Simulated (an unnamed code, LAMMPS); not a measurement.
**What do other settings change for liquid Na(Br,F) at 1100 K (72 atoms)?**

Density of this cell: 2.23 g/cm³. The cell holds 72 atoms: 36 Na, 18 Br and 18 F. Cell: a = 12.480 Å, b = 12.480 Å, c = 12.480 Å, α = 90.0°, β = 90.0°, γ = 90.0°. 72 atoms (36 Na, 18 Br, 18 F) placed at random at 2.23 g/cm³, melted at 1800 K for 10 ps at fixed volume with the Lennard-Jones and Coulomb ion parameters for SPC/E (Joung and Cheatham, J. Phys. Chem. B 112, 9020 (2008)), full charges. Snapshot at the end of a hold of 20 ps at 1100 K and fixed volume.

Geometry: as in the input.

Reference run: Kohn-Sham DFT, PBE, PAW (set soft_2), plane waves (unnamed code), cutoff 420 eV, Γ point, fermi-dirac smearing of 0.05 eV.

| Property | Result |
| --- | --- |
| r.m.s. force component | 0.321 eV/Å |
| pressure | -1.655 GPa |
| gap (highest filled to lowest empty level) | 3.012 eV |
| SCF cycles | 9 |
| time | 100 s on 8 threads of AMD EPYC 7R13 (Zen 3), shared host |

Q: Estimate how much each variant changes the results, and its time and memory.
- functional LDA
- functional HSE06
- k-mesh 2×2×2
- cutoff 350 eV
- support functions low
- norm-conserving potentials (1320 eV)
- cutoff 500 eV

Differences are against the plane-wave reference (Kohn-Sham DFT, PBE, PAW (set soft_2), plane waves), whose r.m.s. force component is 0.321 eV/Å. Energies are set beside the reference only for runs with its functional, potentials and electron count. The program adds a Pulay correction for the finite basis to its stress, so pressure follows the cutoff otherwise than in a code without one. Times are for 8 threads of AMD EPYC 7R13 (Zen 3), shared host. The reference's time includes Bader charges and grids, which some other runs skip.

```
                                 run  Δ force, r.m.s. (meV/Å)  share of r.m.s. force (%)  Δ energy (meV/atom)  Δ pressure (GPa)  Δ gap (eV)  cycles     time  host memory (GiB)
                           reference                        -                          -                    -                 -           -       9    100 s                2.3
                      functional LDA                     71.0                       22.1                    -             -2.00      -0.272      10     18 s                2.1
                    functional HSE06                     31.0                       9.66                    -            -0.461        1.16      16  4.6 min                4.9
                        k-mesh 2×2×2                    0.992                      0.309               -0.674           -0.0099      0.0021       9  2.4 min                 13
                       cutoff 350 eV                     1.05                      0.326                 29.6           -0.0079     -1.0e-4      10     13 s                1.8
               support functions low                    0.582                      0.181                -2.48            0.0045     -0.0016      14  2.3 min                4.3
norm-conserving potentials (1320 eV)                    0.993                      0.309                    -            0.0045     -5.0e-4      14    2 min                9.4
                       cutoff 500 eV                    0.159                     0.0496                -1.54            0.0019      2.0e-4      10     21 s                2.8
```

Among the changes of functional, dispersion, potentials or spin set against this reference, functional LDA moves the forces most, by 71 meV/Å r.m.s. (22 %). Among numerical settings the force difference runs from 0.16 meV/Å (cutoff 500 eV) to 1.0 meV/Å (cutoff 350 eV). At 72 atoms the run with support functions low takes roughly 1.4 times the time of plane waves (whose run also made extra analyses, so the like-for-like ratio is larger), in 14 SCF cycles against 9. Differences between support functions and plane waves include what basis error the plane-wave run still has. The gap changes by +1.16 eV with HSE06. 

[Logs are printed without paths, hosts, clocks, repeated set-up lines and the standing remarks that a program may print on its own settings, such as how far it seeks lower states.]

[Hosts, paths, dates, database ids (printed as entryN), source tags and the programs' standing remarks are cut or masked in the printed files.]
